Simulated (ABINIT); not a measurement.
Two runs on GaAs (F-43m).

The structure is cubic, space group F-43m (No. 216). The conventional cell has a = 5.654 Å, b = 5.654 Å, c = 5.654 Å, α = 90.00°, β = 90.00°, γ = 90.00°. Nearest to Ga lie 4 As at 2.45 Å. As has 4 Ga at 2.45 Å nearest. Farther neighbours are not listed.

```cif
data_structure
_symmetry_space_group_name_H-M 'P 1'
_symmetry_Int_Tables_number 1
_cell_length_a 3.9978
_cell_length_b 3.9978
_cell_length_c 3.9978
_cell_angle_alpha 60.000
_cell_angle_beta 60.000
_cell_angle_gamma 60.000
_cell_volume 45.18
loop_
_atom_site_label
_atom_site_type_symbol
_atom_site_fract_x
_atom_site_fract_y
_atom_site_fract_z
_atom_site_occupancy
Ga1 Ga 0.00000 0.00000 0.00000 1
As2 As 0.25000 0.25000 0.25000 1
```

The cell and positions come from the Crystallography Open Database and are kept as given unless a step says otherwise.

The first (ABINIT, G0W0 on PBE, norm-conserving files, 4×4×4 mesh, 95 bands, screening to 136.1 eV, Godby-Needs plasmon pole) moved the gap on the mesh from 0.51 eV to 1.15 eV.

What gap does the second give (ABINIT, self-consistent COHSEX on PBE, norm-conserving files, 4×4×4 mesh, 95 bands, screening to 136.1 eV, static, carried to self-consistency)?

1.61 eV, that is +0.46 eV from the first. The static self-energy lacks the factor Z, and iterating it weakens the screening, so it overshoots.

The 4×4×4 mesh is coarse for this cell, which bears on the long-range parts of exchange and screening.

The RPA ε∞ on this mesh reaches over 25; with a narrow direct gap a coarse mesh can overstate it, and the correction is then too small.

Wall times in the study that this comes from, which may hold more runs than are used here (ABINIT, PBE, GaAs, 2 atoms, cutoff 45 Ha), all on 4 MPI ranks of Intel Xeon Platinum 8488C (Sapphire Rapids), shared host:

| run | k-mesh | bands | screening cutoff | frequencies | runs | wall time |
| --- | --- | --- | --- | --- | --- | --- |
| SCF | 6×6×6 | – | – | – | 1 | 23 s |
| states at fixed density | 4×4×4 | 103 | – | – | 1 | 26 s |
| screening | 4×4×4 | 95 | 5 Ha | plasmon pole | 1 | 38 s |
| G0W0 self-energy | 4×4×4 | 95 | 5 Ha | plasmon pole | 1 | 5.4 s |
| self-consistent COHSEX self-energy, one cycle | 4×4×4 | 95 | 5 Ha | – | 5 | 74 to 82 s each |
| screening, one cycle | 4×4×4 | 95 | 5 Ha | – | 8 | 7.2 to 32 s each |

Each time is that of one step. Some steps read the files of earlier runs, which need not all be listed here.

[Paths, hosts, dates, memory and timing lines, banners, echoed tables and standing remarks are left out of the program output.]

[Logs are printed without paths, hosts, clocks, repeated set-up lines and the standing remarks that a program may print on its own settings, such as how far it seeks lower states.]

[Runs of the session that timed out or met a known fault of the program may be left out.]

[Hosts, paths, dates, database ids (printed as entryN), source tags and the programs' standing remarks are cut or masked in the printed files.]

[G0W0 gaps are taken among the corrected bands and points alone; a level outside them can change the order at an edge.]

[Where the unnamed code stands beside ABINIT at settings called matched, ABINIT's density can come from a denser mesh and the files from another edition; pairs whose starting gaps differed by over 0.03 eV were left out, so agreement reads better than it is.]
